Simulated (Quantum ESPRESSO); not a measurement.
# Bands by layer and vacuum level of bilayer T-CdCl2, part 4 of 5

Aim: the bands that angle-resolved photoemission would see on bilayer T-CdCl2, and the vacuum level. Spin–orbit coupling is left out of the bands unless a step names it.

Quantum ESPRESSO 7.5; DFT, PBEsol, plane waves, ultrasoft GBRV pseudopotentials, scalar-relativistic.

So far, gap on the k-mesh (eV): step 2 (the crystal that the slab is cut from) 3.25.

## Step 6: Bands by layer

The bands are solved at chosen points on the fixed potential, and their plane-wave coefficients give each state's share by layer.

File bands.in:

```
&control
  calculation = 'bands'
  prefix = 'pes'
  outdir = './tmp'
  pseudo_dir = './pp'
  verbosity = 'high'
/
&system
  ibrav = 0
  nat = 6
  ntyp = 2
  ecutwfc = 40.0
  ecutrho = 200.0
  occupations = 'smearing'
  nbnd = 36
  smearing = 'fd'
  degauss = 0.00147
/
&electrons
  conv_thr = 3.6e-08
  mixing_beta = 0.3
  electron_maxstep = 120
  mixing_mode = 'local-TF'
  diago_full_acc = .true.
/
ATOMIC_SPECIES
Cl 35.4500 cl_pbesol_v1.4.uspp.F.UPF
Cd 112.4140 cd_pbesol_v1.uspp.F.UPF
CELL_PARAMETERS angstrom
 3.850000200 0.000000000 0.000000000
 -1.925000100 3.334196430 0.000000000
 0.000000000 0.000000000 23.729999860
ATOMIC_POSITIONS crystal
Cl 0.000000000 0.000000000 0.682058220
Cd 0.333333330 0.666666670 0.622348190
Cl 0.666666670 0.333333330 0.563100760
Cl 0.333333330 0.666666670 0.436899240
Cd 0.666666670 0.333333330 0.377651810
Cl 0.000000000 0.000000000 0.317941780
K_POINTS crystal
48
 0.33333333 0.33333333 0.00000000 1
 0.31666667 0.31666667 0.00000000 1
 0.30000000 0.30000000 0.00000000 1
 0.28333333 0.28333333 0.00000000 1
 0.26666667 0.26666667 0.00000000 1
 0.25000000 0.25000000 0.00000000 1
 ! [... 40 more points ...]
 0.36666667 0.26666667 0.00000000 1
 0.35000000 0.30000000 0.00000000 1
```

The run is started by

```
$ OMP_NUM_THREADS=1 mpirun -n 4 pw.x -nk 4 -in bands.in > bands.out
```

Log:

```text
[banner, memory and clock lines left out]
Program PWSCF v.7.5 starts

          URL

     Atomic positions and unit cell read from directory:
     ./tmp/pes.save/

     Message from routine setup:
     using ibrav=0 with symmetry is DISCOURAGED, use correct ibrav instead

     G-vector sticks info

     bravais-lattice index     =            0
     lattice parameter (alat)  =       7.2754  a.u.
     unit-cell volume          =    2055.6363 (a.u.)^3
     number of atoms/cell      =            6
     number of atomic types    =            2
     number of electrons       =        52.00
     number of Kohn-Sham states=           36
     kinetic-energy cutoff     =      40.0000  Ry
     charge density cutoff     =     200.0000  Ry
     Exchange-correlation= SLA  PW   PSX  PSC
                           (   1   4  10   8   0   0   0)

     celldm(1)=   7.275446  celldm(2)=   0.000000  celldm(3)=   0.000000
     celldm(4)=   0.000000  celldm(5)=   0.000000  celldm(6)=   0.000000

     crystal axes: (cart. coord. in units of alat)
               a(1) = (   1.000000   0.000000   0.000000 )
               a(2) = (  -0.500000   0.866025   0.000000 )
               a(3) = (   0.000000   0.000000   6.163636 )

     reciprocal axes: (cart. coord. in units 2 pi/alat)
               b(1) = (  1.000000  0.577351 -0.000000 )
               b(2) = (  0.000000  1.154701  0.000000 )
               b(3) = (  0.000000 -0.000000  0.162242 )

     PseudoPot. # 1 for Cl read from file:
     ./pp/cl_pbesol_v1.4.uspp.F.UPF
     Pseudo is Ultrasoft + core correction, Zval =  7.0
     Generated by new atomic code, or converted to UPF format
     Using radial grid of  909 points,  6 beta functions with:
                l(1) =   0
                l(2) =   0
                l(3) =   1
                l(4) =   1
                l(5) =   2
                l(6) =   2
     Q(r) pseudized with  8 coefficients,  rinner =    1.300   1.300   1.300
                                                       1.300   1.300

     PseudoPot. # 2 for Cd read from file:
     ./pp/cd_pbesol_v1.uspp.F.UPF
     Pseudo is Ultrasoft + core correction, Zval = 12.0
     Generated by new atomic code, or converted to UPF format
     Using radial grid of  889 points,  6 beta functions with:
                l(1) =   0
                l(2) =   0
                l(3) =   1
                l(4) =   1
                l(5) =   2
                l(6) =   2
     Q(r) pseudized with  6 coefficients,  rinner =    1.000   1.000   1.000
                                                       1.000   1.000

     atomic species   valence    mass     pseudopotential
     Cl                7.00    35.45000     Cl( 1.00)
     Cd               12.00   112.41400     Cd( 1.00)

     12 Sym. Ops., with inversion, found

                                    s                        frac. trans.

      isym =  1     identity

 cryst.   s( 1) = (     1          0          0      )
                  (     0          1          0      )
                  (     0          0          1      )

 cart.    s( 1) = (  1.0000000  0.0000000  0.0000000 )
                  (  0.0000000  1.0000000  0.0000000 )
                  (  0.0000000  0.0000000  1.0000000 )

      isym =  2     180 deg rotation - cart. axis [1,0,0]

 cryst.   s( 2) = (     1          0          0      )
                  (    -1         -1          0      )
                  (     0          0         -1      )

 cart.    s( 2) = (  1.0000000 -0.0000000  0.0000000 )
                  (  0.0000000 -1.0000000  0.0000000 )
                  (  0.0000000  0.0000000 -1.0000000 )

      isym =  3     120 deg rotation - cryst. axis [0,0,1]

 cryst.   s( 3) = (     0          1          0      )
                  (    -1         -1          0      )
                  (     0          0          1      )

 cart.    s( 3) = ( -0.5000000 -0.8660258  0.0000000 )
                  (  0.8660250 -0.5000000  0.0000000 )
                  (  0.0000000  0.0000000  1.0000000 )

      isym =  4     120 deg rotation - cryst. axis [0,0,-1]

 cryst.   s( 4) = (    -1         -1          0      )
                  (     1          0          0      )
                  (     0          0          1      )

 cart.    s( 4) = ( -0.5000000  0.8660258  0.0000000 )
                  ( -0.8660250 -0.5000000  0.0000000 )
                  (  0.0000000  0.0000000  1.0000000 )

      isym =  5     180 deg rotation - cryst. axis [0,1,0]

 cryst.   s( 5) = (    -1         -1          0      )
[...]
cart.    s( 5) = ( -0.5000000 -0.8660258  0.0000000 )
[...]
isym =  6     180 deg rotation - cryst. axis [1,1,0]

 cryst.   s( 6) = (     0          1          0      )
[...]
cart.    s( 6) = ( -0.5000000  0.8660258  0.0000000 )
[...]
isym =  7     inversion

 cryst.   s( 7) = (    -1          0          0      )
[...]
cart.    s( 7) = ( -1.0000000 -0.0000000  0.0000000 )
[...]
isym =  8     inv. 180 deg rotation - cart. axis [1,0,0]

 cryst.   s( 8) = (    -1          0          0      )
[...]
cart.    s( 8) = ( -1.0000000  0.0000000  0.0000000 )
[...]
isym =  9     inv. 120 deg rotation - cryst. axis [0,0,1]

 cryst.   s( 9) = (     0         -1          0      )
[...]
cart.    s( 9) = (  0.5000000  0.8660258  0.0000000 )
[...]
isym = 10     inv. 120 deg rotation - cryst. axis [0,0,-1]

 cryst.   s(10) = (     1          1          0      )
[...]
cart.    s(10) = (  0.5000000 -0.8660258  0.0000000 )
[...]
isym = 11     inv. 180 deg rotation - cryst. axis [0,1,0]

 cryst.   s(11) = (     1          1          0      )
                  (     0         -1          0      )
                  (     0          0          1      )

 cart.    s(11) = (  0.5000000  0.8660258  0.0000000 )
                  (  0.8660250 -0.5000000  0.0000000 )
                  (  0.0000000  0.0000000  1.0000000 )

      isym = 12     inv. 180 deg rotation - cryst. axis [1,1,0]

 cryst.   s(12) = (     0         -1          0      )
                  (    -1          0          0      )
                  (     0          0          1      )

 cart.    s(12) = (  0.5000000 -0.8660258  0.0000000 )
                  ( -0.8660250 -0.5000000  0.0000000 )
                  (  0.0000000  0.0000000  1.0000000 )

   Cartesian axes

     site n.     atom                  positions (alat units)
         1        Cl     tau(   1) = (   0.0000000   0.0000000   4.2039586  )
[...]
k(   11) = (   0.1666667   0.2886753   0.0000000), wk =   0.0416667
        k(   12) = (   0.1500000   0.2598077   0.0000000), wk =   0.0416667
        k(   13) = (   0.1333333   0.2309402   0.0000000), wk =   0.0416667
        k(   14) = (   0.1166667   0.2020727   0.0000000), wk =   0.0416667
        k(   15) = (   0.1000000   0.1732052   0.0000000), wk =   0.0416667
        k(   16) = (   0.0833333   0.1443376   0.0000000), wk =   0.0416667
[...]
cryst. coord.
[...]
k(   41) = (   0.4666667   0.0666667   0.0000000), wk =   0.0416667
        k(   42) = (   0.4500000   0.1000000   0.0000000), wk =   0.0416667
        k(   43) = (   0.4333333   0.1333333   0.0000000), wk =   0.0416667
        k(   44) = (   0.4166667   0.1666667   0.0000000), wk =   0.0416667
        k(   45) = (   0.4000000   0.2000000   0.0000000), wk =   0.0416667
        k(   46) = (   0.3833333   0.2333333   0.0000000), wk =   0.0416667
        k(   47) = (   0.3666667   0.2666667   0.0000000), wk =   0.0416667
        k(   48) = (   0.3500000   0.3000000   0.0000000), wk =   0.0416667

     Dense  grid:    98349 G-vectors     FFT dimensions: (  36,  36, 216)

     Smooth grid:    70423 G-vectors     FFT dimensions: (  30,  30, 192)

     Dynamical RAM for                 wfc:       4.82 MB

     Dynamical RAM for     wfc (w. buffer):       4.82 MB

     Dynamical RAM for           str. fact:       3.00 MB

     Dynamical RAM for           local pot:       0.00 MB

     Dynamical RAM for          nlocal pot:      14.47 MB

     Dynamical RAM for                qrad:       2.27 MB

     Dynamical RAM for          rho,v,vnew:      10.91 MB

     Dynamical RAM for           G-vectors:       6.16 MB

     Dynamical RAM for          h,s,v(r/c):       0.24 MB

     Dynamical RAM for          <psi|beta>:       0.06 MB

     Dynamical RAM for                 psi:       9.65 MB

     Dynamical RAM for                hpsi:       9.65 MB

     Dynamical RAM for                spsi:       9.65 MB

     Dynamical RAM for      wfcinit/wfcrot:       9.68 MB

     Dynamical RAM for           addusdens:      72.41 MB

     Check: negative core charge=   -0.000001

     The potential is recalculated from file :
     ./tmp/pes.save/charge-density

     negative rho (up, down):  1.057E-01 0.000E+00
     Starting wfcs are   34 randomized atomic wfcs +    2 random wfcs

     Band Structure Calculation
     Davidson diagonalization with overlap

     Computing kpt #:     1  of    12 on this pool

     Computing kpt #:     2  of    12 on this pool
     c_bands:  1 eigenvalues not converged

     Computing kpt #:     3  of    12 on this pool
     c_bands:  1 eigenvalues not converged

     Computing kpt #:     4  of    12 on this pool

     Computing kpt #:     5  of    12 on this pool

     Computing kpt #:     6  of    12 on this pool

     Computing kpt #:     7  of    12 on this pool

     Computing kpt #:     8  of    12 on this pool

     Computing kpt #:     9  of    12 on this pool

     Computing kpt #:    10  of    12 on this pool

     Computing kpt #:    11  of    12 on this pool

     Computing kpt #:    12  of    12 on this pool

     ethr =  6.92E-11,  avg # of iterations = 69.2

     End of band structure calculation

          k = 0.3333 0.5774 0.0000 (  8757 PWs)   bands (ev):

   -15.6956 -15.6956 -15.6400 -15.6400  -8.7745  -8.7633  -8.7605  -8.7605
    -8.5885  -8.5885  -8.5875  -8.5873  -8.5465  -8.5465  -5.9989  -5.9989
    -4.8429  -4.7831  -4.7831  -4.6884  -4.3906  -4.3906  -2.9909  -2.9211
    -2.9211  -2.8353   2.7600   2.7600   5.6859   5.8694   5.8694   6.1335
     7.0113   7.0113   7.2688   7.7017

          k = 0.3167 0.5485 0.0000 (  8753 PWs)   bands (ev):

   -15.7027 -15.6918 -15.6408 -15.6407  -8.7890  -8.7805  -8.7536  -8.7496
    -8.5946  -8.5899  -8.5883  -8.5827  -8.5443  -8.5382  -6.0101  -5.9829
    -4.8675  -4.8240  -4.7336  -4.6910  -4.4148  -4.3084  -3.0160  -2.9292
    -2.8982  -2.8238   2.7370   2.7679   5.6839   5.7900   5.8902   6.1575
     6.9763   6.9983   7.3012   7.6770

          k = 0.3000 0.5196 0.0000 (  8757 PWs)   bands (ev):

   -15.7142 -15.6926 -15.6427 -15.6419  -8.8125  -8.8031  -8.7481  -8.7443
    -8.6009  -8.5926  -8.5900  -8.5823  -8.5334  -8.5264  -6.0153  -5.9616
    -4.9268  -4.8104  -4.7399  -4.6780  -4.3557  -4.2062  -3.0655  -2.9115
    -2.9004  -2.7885   2.7058   2.7617   5.6766   5.7015   5.8502   6.1846
     6.9264   6.9502   7.3537   7.6205

          k = 0.2833 0.4907 0.0000 (  8759 PWs)   bands (ev):

   -15.7312 -15.7004 -15.6452 -15.6415  -8.8370  -8.8267  -8.7476  -8.7443
    -8.6093  -8.6008  -8.5914  -8.5797  -8.5225  -8.5164  -6.0127  -5.9347
    -4.9686  -4.7806  -4.7786  -4.6294  -4.2549  -4.0963  -3.1134  -2.9122
    -2.8940  -2.7469   2.6716   2.7465   5.6079   5.6626   5.7868   6.1843
     6.8498   6.9193   7.3666   7.5324

          k = 0.2667 0.4619 0.0000 (  8761 PWs)   bands (ev):

[...]
6.7878   6.8661   7.2957   7.4258

          k = 0.2500 0.4330 0.0000 (  8757 PWs)   bands (ev):

[...]
6.7457   6.7814   7.1379   7.3038

          k = 0.2333 0.4041 0.0000 (  8759 PWs)   bands (ev):

[...]
6.6667   6.7141   6.9323   7.1793

          k = 0.2167 0.3753 0.0000 (  8773 PWs)   bands (ev):

[...]
6.5337   6.6277   6.7519   7.0909

          k = 0.2000 0.3464 0.0000 (  8787 PWs)   bands (ev):

[...]
6.4015   6.4154   6.6571   7.0724

          k = 0.1833 0.3175 0.0000 (  8781 PWs)   bands (ev):

[...]
6.1832   6.2831   6.5647   7.0075

          k = 0.1667 0.2887 0.0000 (  8787 PWs)   bands (ev):

[...]
5.9616   6.1780   6.4807   6.9664

          k = 0.1500 0.2598 0.0000 (  8767 PWs)   bands (ev):

[...]
5.7620   6.0845   6.4086   6.9402

          k = 0.1333 0.2309 0.0000 (  8777 PWs)   bands (ev):

[...]
5.5958   6.0098   6.3402   6.9132

          k = 0.1167 0.2021 0.0000 (  8787 PWs)   bands (ev):

[...]
5.4837   5.9680   6.2700   6.8691

          k = 0.1000 0.1732 0.0000 (  8803 PWs)   bands (ev):

[...]
5.4677   5.9740   6.2008   6.7987

          k = 0.0833 0.1443 0.0000 (  8809 PWs)   bands (ev):

[...]
5.5559   6.0338   6.1423   6.7065

[...]
k = 0.4667 0.3464 0.0000 (  8780 PWs)   bands (ev):

[...]
6.8857   7.0648   7.0807   7.2557

          k = 0.4500 0.3753 0.0000 (  8774 PWs)   bands (ev):

[...]
6.8509   7.0298   7.1226   7.2560

          k = 0.4333 0.4041 0.0000 (  8782 PWs)   bands (ev):

[...]
6.7311   7.0529   7.1618   7.2981

          k = 0.4167 0.4330 0.0000 (  8772 PWs)   bands (ev):

[...]
6.6072   7.0924   7.2001   7.3693

          k = 0.4000 0.4619 0.0000 (  8764 PWs)   bands (ev):

[...]
6.6577   7.1185   7.2397   7.4623

          k = 0.3833 0.4907 0.0000 (  8758 PWs)   bands (ev):

[...]
6.7225   7.1196   7.2779   7.5595

          k = 0.3667 0.5196 0.0000 (  8746 PWs)   bands (ev):

   -15.7095 -15.6901 -15.6437 -15.6436  -8.8106  -8.8046  -8.7564  -8.7529
    -8.6116  -8.5964  -8.5689  -8.5663  -8.5338  -8.5234  -6.0181  -5.9666
    -4.9608  -4.8785  -4.6746  -4.6472  -4.3950  -4.1890  -3.0162  -2.9903
    -2.8242  -2.8210   2.6822   2.7575   5.5520   5.6550   5.9735   6.2341
     6.8150   7.0954   7.3000   7.6350

          k = 0.3500 0.5485 0.0000 (  8744 PWs)   bands (ev):

   -15.7018 -15.6917 -15.6410 -15.6409  -8.7880  -8.7809  -8.7544  -8.7515
    -8.6005  -8.5916  -8.5806  -8.5790  -8.5450  -8.5379  -6.0103  -5.9836
    -4.8647  -4.8493  -4.7207  -4.6793  -4.4273  -4.3016  -3.0025  -2.9579
    -2.8742  -2.8308   2.7327   2.7686   5.6818   5.7464   5.9308   6.1631
     6.9280   7.0548   7.2891   7.6793

     XML data file, pseudopotentials, collected wavefunctions

                                        0.00s GPU  (     999 calls)
```

It took 40 s on 4 MPI ranks of AMD EPYC 9R45, shared host; 2.7 min of CPU time.

A(k,E), total over k along the path and E. Zero: valence-band maximum.

Values in eV⁻¹, 12 rows by 16 columns, each cell a mean:
```
0.2 0.3 0.7 1.5 1.8 1.2 0.8 0.9 1.7 1.8 1.8 1.8 1.8 1.7 0.8 0.2
0.0 0.0 0.0 0.0 0.1 0.8 1.2 1.1 0.3 0.1 0.1 0.1 0.1 0.1 0.0 0.0
0.0 0.0 0.0 0.0 0.0 0.1 0.1 0.1 0.1 0.0 0.0 0.0 0.0 0.0 0.0 0.0
0.0 0.0 0.0 0.1 0.1 0.1 0.1 0.1 0.1 0.1 0.1 0.1 0.1 0.1 0.0 0.0
0.1 0.1 0.2 0.2 0.2 0.2 0.3 0.3 0.2 0.2 0.2 0.2 0.2 0.2 0.1 0.1
3.8 3.6 3.7 3.9 4.5 5.1 5.7 5.4 4.5 3.6 3.7 3.8 3.8 3.8 3.7 3.7
0.8 2.0 2.7 3.7 5.0 4.6 4.0 4.4 5.2 4.9 4.0 3.5 3.2 2.5 1.7 0.8
5.3 4.2 3.7 2.5 0.6 0.5 0.7 0.6 0.5 1.5 2.2 1.7 1.4 2.3 3.9 5.4
1.9 2.0 2.0 2.0 1.9 1.7 1.4 1.5 1.8 2.0 2.1 2.8 3.4 3.2 2.4 2.0
0.5 0.4 0.3 0.2 0.1 0.1 0.1 0.1 0.1 0.1 0.2 0.3 0.5 0.5 0.5 0.5
0.3 0.3 0.3 0.3 0.2 0.2 0.2 0.2 0.2 0.3 0.3 0.3 0.4 0.3 0.3 0.3
9.2 9.0 8.8 8.8 8.1 7.2 6.8 6.9 7.7 8.5 8.7 8.7 8.7 8.9 9.0 9.2
```
Columns: k along the path (Å⁻¹) from 0 to 2.57; rows upwards: E (eV) from -6.32 to 5.12.

A(k,E), top over k along the path and E. Zero: valence-band maximum.

Ten even steps from '0' (0.0 eV⁻¹) to '9' (6.5 eV⁻¹), each cell a mean:
```
000000111000000001111111111000
000000000110000100000000000000
000000000000000000000000000000
000000000000000000000000000000
000000000000000000000000000000
000000000000000000000000000000
000000000000000000000000000000
000000000000000000000000000000
000000000000000000000000000000
000000000011211111111111100000
222222222222222221111111122222
000011112333233333210000000000
001111121000000011122222211100
322222100000000000110000011123
111100000000110000001110011111
000011111100000011111011100000
111100000000000000000111111111
000000000000000000000000000000
000000000000000000000000000000
000000000000000000000000000000
112211111111111111112333332221
999999999887777899998877777899
```
Columns: k along the path (Å⁻¹) from 0 to 2.57; rows upwards: E (eV) from -6.32 to 5.12.

A(k,E), middle over k along the path and E. Zero: valence-band maximum.

Ten even steps from '0' (0.01 eV⁻¹) to '9' (3.33 eV⁻¹), each cell a mean:
```
000001221000000012222222221000
000000001211111210000000000000
000000000011111000000000000000
000000000000000000000000000000
000000000000000000000000000000
000000000000000000000000000000
000000000000000000000000000000
000000000000000000000000000000
000000000000000000000000000000
011122222235654333333333322110
776666678887778865544444456667
000134445899999988532111110000
123432466310000244466666654321
765556420000000002331011124567
333321000111111100013322223433
001122333211111223332223221100
333211000000000000001233333333
000000000000000000000000000000
000000000000000000000000000000
000000000000000000000000000000
000000000000000000000111111000
334334433332223333443333333333
```
Columns: k along the path (Å⁻¹) from 0 to 2.57; rows upwards: E (eV) from -6.32 to 5.12.

(Part 4 of 5 ends here.)

[Logs are printed without paths, hosts, clocks, repeated set-up lines and the standing remarks that a program may print on its own settings, such as how far it seeks lower states.]

[Hosts, paths, dates, database ids (printed as entryN), source tags and the programs' standing remarks are cut or masked in the printed files.]

[Maps of the electrostatic potential energy from the unnamed code leave out the sawtooth potential of an applied field or a dipole correction, so their vacuum need not be flat; work functions include it.]
